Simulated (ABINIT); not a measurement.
Records of electronic-structure calculations.

```cif
data_bazro3
_symmetry_space_group_name_H-M 'Pm-3m'
_symmetry_Int_Tables_number 221
_cell_length_a 4.1497
_cell_length_b 4.1497
_cell_length_c 4.1497
_cell_angle_alpha 90.000
_cell_angle_beta 90.000
_cell_angle_gamma 90.000
_cell_volume 71.46
loop_
_atom_site_label
_atom_site_type_symbol
_atom_site_symmetry_multiplicity
_atom_site_Wyckoff_symbol
_atom_site_fract_x
_atom_site_fract_y
_atom_site_fract_z
_atom_site_occupancy
Ba1 Ba 1 a 0.00000 0.00000 0.00000 1
Zr1 Zr 1 b 0.50000 0.50000 0.50000 1
O1 O 3 c 0.00000 0.50000 0.50000 1
_calc_subject 'BaZrO3 (Pm-3m): zone-centre phonons'
_calc_method 'DFT LDA, scalar-relativistic, plane waves, PseudoDojo norm-conserving pseudopotentials'
_calc_program 'ABINIT 10.8.3'
_calc_settings_of_one_run 'cutoff 36 Ha, 6×6×6 k-mesh, nonlocal form spherical harmonics, fixed occupations, q point (0, 0, 0), field response on, tolvrs 1.00e-10'
_calc_notes 'These are harmonic frequencies at zero temperature: anharmonic shifts and linewidths and thermal expansion are left out. Spin-orbit coupling is left out, which can matter for the heavy elements here.'
_calc_space_group_after_relaxation 'Pm-3m'
_calc_volume_per_atom '14.3 Å³'
_calc_highest_optical_zone_centre_mode_no_lo_to_term '524.9 cm⁻¹'
_calc_lowest_optical_zone_centre_mode '98.0 cm⁻¹'
_calc_highest_mode_moved_by_the_lo_to_term '713.8 cm⁻¹'
_calc_mean_high_frequency_dielectric_constant '4.89'
_calc_largest_born_charge_in_size_third_of_the_trace '6.11 e'
_calc_mean_static_dielectric_constant '62.6'
_calc_imaginary_optical_modes_at_the_zone_centre_no_q_mesh_in_this_session 'none'
```

Wall times in the study that this comes from, which may hold more runs than are used here (ABINIT, LDA, BaZrO3, 5 atoms), on shared hosts:

| run | k-mesh | cutoff | hardware | wall time |
| --- | --- | --- | --- | --- |
| single point | 4×4×4 | 36 Ha | 4 MPI ranks of Intel Xeon Platinum 8559C (Emerald Rapids) | 19 s |
| relax cell and atoms | 6×6×6 | 44 Ha | 4 MPI ranks of Intel Xeon Platinum 8559C (Emerald Rapids) | 3.2 min |
| single point | 6×6×6 | 36 Ha | 4 MPI ranks of Intel Xeon Platinum 8559C (Emerald Rapids) | 24 s |
| non-self-consistent bands | 6×6×6 | 36 Ha | 4 MPI ranks of Intel Xeon Platinum 8559C (Emerald Rapids) | 21 s |
| zone-centre linear response | 6×6×6 | 36 Ha | 4 MPI ranks of Intel Xeon Platinum 8559C (Emerald Rapids) | 9.9 min |
| zone-centre analysis | 6×6×6 | 36 Ha | 1 thread of Intel Xeon Platinum 8559C (Emerald Rapids) | 0.64 s |

Each time is that of one step. Some steps read the files of earlier runs, which need not all be listed here.

[Host names and launcher messages were left out of these logs when they were recorded.]

[Logs are printed without paths, hosts, clocks, repeated set-up lines and the standing remarks that a program may print on its own settings, such as how far it seeks lower states.]

[Hosts, paths, dates, database ids (printed as entryN), source tags and the programs' standing remarks are cut or masked in the printed files.]
